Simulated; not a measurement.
# Cost against accuracy in the optics of MoSe2 (model structure)

Settings are changed, step by step, from a base run on MoSe2 (model structure). The cell was made here by substitution or stacking, whether or not such a phase is known.

Method: DFT, PBE, plane-wave PAW, default files, scalar-relativistic, independent-particle optical response without local fields.

Most raw output is cut from this account.

**1. Set-up**

The cell holds 3 atoms: 1 Mo and 2 Se. Its edges and angles: a = 3.394 Å, b = 3.394 Å, c = 30.419 Å, α = 90.0°, β = 90.0°, γ = 60.0°. All S replaced by Se in a single layer of MoS2. Vacuum lies along c. The height across the vacuum is the one that the program set for its solve, not the one typed.

**2. Relaxation**

Spectra hang on bond lengths, so the cell is first brought to its minimum.

This step: DFT, PBE, plane-wave PAW, default files, scalar-relativistic, relaxation.

File input.yaml:

```yaml
crystal:
  lattice:
    - [3.3943956, 0.0, 0.0]
    - [1.6971978, 2.93963283, 0.0]
    - [0.0, 0.0, 19.08115]
  atoms:
    - { symbol: Mo, position: [0.66666667, 0.66666667, 0.5001731] }
    - { symbol: Se, position: [0.0, 0.0, 0.41327313] }
    - { symbol: Se, position: [0.0, 0.0, 0.58672687] }
  periodic: [true, true, false]
kpoints:
  mp_grid: { grid: [8, 8, 1] }
scf:
  occupations: { method: fermi_dirac, width: 0.05 }
hamiltonian:
  xc: pbe
  pseudopotentials: { kind: paw }
output:
  forces: true
  stress: true
relax:
  f_tol: 0.02
  max_steps: 50
  cell: {}
```

Run with:

```bash
dft run input.yaml --threads 4 --pin off --max-ram 8192MiB --backend cpu --events-out ev --progress --plain --runs-dir out
```

Wall time 7.3 s (4 threads of Intel Xeon 6975P-C (Granite Rapids), shared host); peak memory 0.65 GiB.

With the open boundary the program solves in a cell lengthened to 30.4 Å along the normal; volumes below are of that cell.

Relaxation path:

| step | energy less that of the first step (eV) | largest force component (eV/Å) | volume (Å³) |
| --- | --- | --- | --- |
| 1 | 0.0000 | 0.2094 | 303.53 |
| 2 | -0.0372 | 0.0901 | 286.55 |
| 3 | -0.0405 | 0.0889 | 290.75 |
| 4 | -0.0409 | 0.0238 | 290.51 |
| 5 | -0.0409 | 0.0003 | 290.36 |
| 6* | -0.0405 | 0.0003 | 290.36 |

Relaxation steps marked * repeat the geometry before them on a plane-wave basis chosen anew for their cell, so energy and pressure can jump there.

Forces are held to the 6 operations that the run works with; a distortion that breaks them can't arise in this run.

| cell as run | before | after | change |
| --- | --- | --- | --- |
| a (Å) | 3.394 | 3.320 | -2.2 % |
| b (Å) | 3.394 | 3.320 | -2.2 % |

The atoms that moved most (Å, along periodic axes as changes of fractional coordinates times the final cell, across vacuum about the mean position):

| atom | dx | dy | dz | length |
| --- | --- | --- | --- | --- |
| Se3 | 0.000 | 0.000 | 0.015 | 0.015 |
| Se2 | 0.000 | 0.000 | -0.013 | 0.013 |

The relaxed structure:

```xyz
3
Lattice="3.3199 0.0000 0.0000 1.6599 2.8751 0.0000 0.0000 0.0000 30.4194" Properties=species:S:1:pos:R:3
Mo    3.3199    1.9167    9.5417
Se    0.0000    0.0000    7.8728
Se    0.0000    0.0000   11.2106
```

The relaxation ends with a largest force component of 3.2e-4 eV/Å.

**3. Spectrum**

With the density converged, the vertical transitions are summed over the zone.

This step: DFT, PBE, plane-wave PAW, default files, scalar-relativistic, independent-particle optical response without local fields.

File input.yaml:

```yaml
crystal:
  lattice:
    - [3.3198958009, 0.0, 0.0]
    - [1.6599479004, 2.8751141015, 0.0]
    - [0.0, 0.0, 18.34]
  atoms:
    - { symbol: Mo, position: [0.6666666667, 0.6666666667, 0.5000006834] }
    - { symbol: Se, position: [0.0, 0.0, 0.4090021179] }
    - { symbol: Se, position: [0.0, 0.0, 0.5909978821] }
kpoints:
  mp_grid: { grid: [8, 8, 1] }
scf:
  occupations: { method: fixed }
hamiltonian:
  xc: pbe
  pseudopotentials: { kind: paw }
output:
  optics:
    e_range: [0, 15]
    de: 0.05
    sigma: 0.2
    nscf_kmesh: { grid: [21, 21, 1] }
    bands: { spectra_wanted_up_to: 15 }
```

The job ended after 20 s (4 threads; peak memory 1.3 GiB; 75 s of CPU time).

Read-outs, printed or worked out from the files:

- static polarisability along x: 8.491 Å
- onset (0.5 % absorbance, or the direct gap if higher): 1.448 eV
- strongest absorbance peak: 3.135 eV
- peak absorbance: 20.30 %
- least direct gap on the mesh: 1.448 eV
- bands summed: 64
- spectra valid up to: 21.21 eV
- program's estimate of the k-sum error in Im epsilon: 0.68 %
- electrons in the f-sum: 22.12

The absorbance of the free sheet, E ∥ x or y has structure finer than the step of the table below, so its rows give means over 0.5 eV, whole bins alone (the curve runs from 0 to 15 eV). Peaks (eV: height): 2.45: 19.9, 3.15: 20.3, 3.95: 19.1, 5.75: 16.9, 9.80: 17.0.

Absorbance of the free sheet, E ∥ x or y against photon energy; means over each step:

| photon energy (eV) | absorbance of the free sheet, E ∥ x or y (%) |
| --- | --- |
| 0.5 | 0 |
| 1.0 | 0.0440 |
| 1.5 | 2.70 |
| 2.0 | 7.60 |
| 2.5 | 17.2 |
| 3.0 | 17.9 |
| 3.5 | 16.6 |
| 4.0 | 17.7 |
| 4.5 | 15.2 |
| 5.0 | 14.1 |
| 5.5 | 15.5 |
| 6.0 | 13.3 |
| 6.5 | 7.29 |
| 7.0 | 7.18 |
| 7.5 | 4.87 |
| 8.0 | 7.26 |
| 8.5 | 6.98 |
| 9.0 | 9.02 |
| 9.5 | 14.7 |
| 10.0 | 15.7 |
| 10.5 | 14.0 |
| 11.0 | 13.6 |
| 11.5 | 11.9 |
| 12.0 | 9.67 |
| 12.5 | 10.7 |
| 13.0 | 8.20 |
| 13.5 | 7.77 |
| 14.0 | 8.00 |
| 14.5 | 7.40 |

**4. Sum at the mesh points, 20×20×1**

Without k·p interpolation the sum runs over the mesh points alone, as most programs do it; it is cheaper and noisier.

input.yaml: that of step 3 with these lines changed.

```diff
@@ -21,3 +21,4 @@
     sigma: 0.2
-    nscf_kmesh: { grid: [21, 21, 1] }
+    nscf_kmesh: { grid: [20, 20, 1] }
+    kdotp_interpolation: "off"
     bands: { spectra_wanted_up_to: 15 }
```

The job ended after 10 s (4 threads; peak memory 0.93 GiB).

Numbers from this step:

- least direct gap on the mesh: 1.497 eV
- spectra valid up to: 21.33 eV

The sum runs over mesh points 0.11 Å⁻¹ apart with no interpolation, so peaks are partly noise of the mesh and static values carry its error.

The absorbance of the free sheet has structure finer than the step of the table below, so its rows give means over 0.5 eV, whole bins alone (the curve runs from 0 to 15 eV). Peaks (eV: height): base run 2.45: 19.9, 3.15: 20.3, 3.95: 19.1, 5.75: 16.9, 9.80: 17.0; sum at the mesh points, 20×20×1 2.45: 19.9, 3.10: 20.0, 3.90: 20.0, 5.75: 17.0, 9.85: 17.5, 12.00: 11.5.

The runs together. Table of absorbance of the free sheet by photon energy; means over each step:

| photon energy (eV) | base run (%) | sum at the mesh points, 20×20×1 (%) |
| --- | --- | --- |
| 0.5 | 0 | 0 |
| 1.0 | 0.0440 | 0.0422 |
| 1.5 | 2.70 | 2.70 |
| 2.0 | 7.60 | 7.61 |
| 2.5 | 17.2 | 17.2 |
| 3.0 | 17.9 | 17.8 |
| 3.5 | 16.6 | 16.5 |
| 4.0 | 17.7 | 17.7 |
| 4.5 | 15.2 | 15.4 |
| 5.0 | 14.1 | 14.1 |
| 5.5 | 15.5 | 15.5 |
| 6.0 | 13.3 | 13.3 |
| 6.5 | 7.29 | 7.29 |
| 7.0 | 7.18 | 7.27 |
| 7.5 | 4.87 | 4.70 |
| 8.0 | 7.26 | 7.33 |
| 8.5 | 6.98 | 7.06 |
| 9.0 | 9.02 | 8.83 |
| 9.5 | 14.7 | 14.7 |
| 10.0 | 15.7 | 15.8 |
| 10.5 | 14.0 | 14.1 |
| 11.0 | 13.6 | 13.5 |
| 11.5 | 11.9 | 11.5 |
| 12.0 | 9.67 | 10.4 |
| 12.5 | 10.7 | 10.2 |
| 13.0 | 8.20 | 8.43 |
| 13.5 | 7.77 | 7.74 |
| 14.0 | 8.00 | 8.01 |
| 14.5 | 7.40 | 7.31 |

The static polarisability stays at 8.49 Å and the least direct gap goes from 1.45 to 1.50 eV, in 52 % of the base run's time.

**5. Norm-conserving files**

Norm-conserving potentials need a higher cutoff and treat the core region otherwise than PAW, so they check the potentials.

This step: DFT, PBE, plane waves, norm-conserving files, scalar-relativistic, independent-particle optical response without local fields.

input.yaml: that of step 4 with these lines changed.

```diff
@@ -15,3 +15,3 @@
   xc: pbe
-  pseudopotentials: { kind: paw }
+  pseudopotentials: { kind: nc }
 output:
@@ -21,4 +21,3 @@
     sigma: 0.2
-    nscf_kmesh: { grid: [20, 20, 1] }
-    kdotp_interpolation: "off"
+    nscf_kmesh: { grid: [21, 21, 1] }
     bands: { spectra_wanted_up_to: 15 }
```

Elapsed: 77 s, on 4 threads; peak memory 3 GiB.

Numbers from this step:

* static polarisability along x: 8.511 Å
* onset (0.5 % absorbance, or the direct gap if higher): 1.450 eV
* strongest absorbance peak: 3.123 eV
* peak absorbance: 20.43 %
* least direct gap on the mesh: 1.450 eV
* bands summed: 65
* spectra valid up to: 21.70 eV
* electrons in the f-sum: 23.59

The absorbance of the free sheet has structure finer than the step of the table below, so its rows give means over 0.5 eV, whole bins alone (the curve runs from 0 to 15 eV). Peaks (eV: height): base run 2.45: 19.9, 3.15: 20.3, 3.95: 19.1, 5.75: 16.9, 9.80: 17.0; norm-conserving files 2.45: 20.0, 3.10: 20.4, 3.95: 19.1, 5.70: 16.8, 9.80: 16.6.

The runs together. Table of absorbance of the free sheet by photon energy; means over each step:

| photon energy (eV) | base run (%) | norm-conserving files (%) |
| --- | --- | --- |
| 0.5 | 0 | 0 |
| 1.0 | 0.0440 | 0.0432 |
| 1.5 | 2.70 | 2.69 |
| 2.0 | 7.60 | 7.64 |
| 2.5 | 17.2 | 17.3 |
| 3.0 | 17.9 | 18.1 |
| 3.5 | 16.6 | 16.5 |
| 4.0 | 17.7 | 17.7 |
| 4.5 | 15.2 | 15.3 |
| 5.0 | 14.1 | 14.0 |
| 5.5 | 15.5 | 15.5 |
| 6.0 | 13.3 | 13.1 |
| 6.5 | 7.29 | 7.24 |
| 7.0 | 7.18 | 7.15 |
| 7.5 | 4.87 | 4.81 |
| 8.0 | 7.26 | 7.33 |
| 8.5 | 6.98 | 6.97 |
| 9.0 | 9.02 | 9.00 |
| 9.5 | 14.7 | 14.5 |
| 10.0 | 15.7 | 15.5 |
| 10.5 | 14.0 | 13.8 |
| 11.0 | 13.6 | 13.4 |
| 11.5 | 11.9 | 11.7 |
| 12.0 | 9.67 | 9.50 |
| 12.5 | 10.7 | 10.6 |
| 13.0 | 8.20 | 8.02 |
| 13.5 | 7.77 | 7.56 |
| 14.0 | 8.00 | 7.81 |
| 14.5 | 7.40 | 7.22 |

The static polarisability goes from 8.49 to 8.51 Å, the least direct gap stays at 1.45 eV, the onset stays at 1.45 eV and the strongest peak goes from 3.13 to 3.12 eV, at 3.9 times the base run's time.

**6. The ladder**

Times are for 4 threads of Intel Xeon 6975P-C (Granite Rapids), shared host. Results by setting:

| no. | run | least direct gap on the mesh (eV) | static polarisability along x (Å) | time | memory (GiB) |
| --- | --- | --- | --- | --- | --- |
| 1 | spectrum | 1.448 | 8.491 | 20 s | 1.3 |
| 2 | sum at the mesh points, 20×20×1 (k not converged) | 1.497 | 8.491 | 10 s | 0.93 |
| 3 | norm-conserving files | 1.450 | 8.511 | 77 s | 3.0 |

**7. What came out**

```yaml
static_polarisability_along_x: 8.49 Å
onset_0p5_absorbance_or_the_direct_gap_if_higher: 1.45 eV
strongest_absorbance_peak: 3.13 eV
peak_absorbance: 20.3 %
```

In words: The static polarisability changes by under 1 % in “norm-conserving files” and “sum at the mesh points, 20×20×1”. Lines 0.2 eV wide carry a tail of absorption under the direct gap, past the threshold already at 1.28 eV. Across the runs of step 6 the least direct gap on the mesh runs from 1.45 eV (spectrum) to 1.50 eV (sum at the mesh points, 20×20×1 (k not converged)), while the wall time spans a factor of 7.5. Excitons and phonon-assisted transitions are missing, and so are local fields; PBE gaps are as a rule too small, which pulls the onset down and the polarisability up. In the base run ε includes the program's bounded estimate of what the bands above those summed add. In the base run the cell is 18.3 Å high, and the in-plane polarisability is (ε − 1) times that height over 4π; a run in another cell uses its own height.

[Logs are printed without paths, hosts, clocks, repeated set-up lines and the standing remarks that a program may print on its own settings, such as how far it seeks lower states.]

[Hosts, paths, dates, database ids (printed as entryN), source tags and the programs' standing remarks are cut or masked in the printed files.]
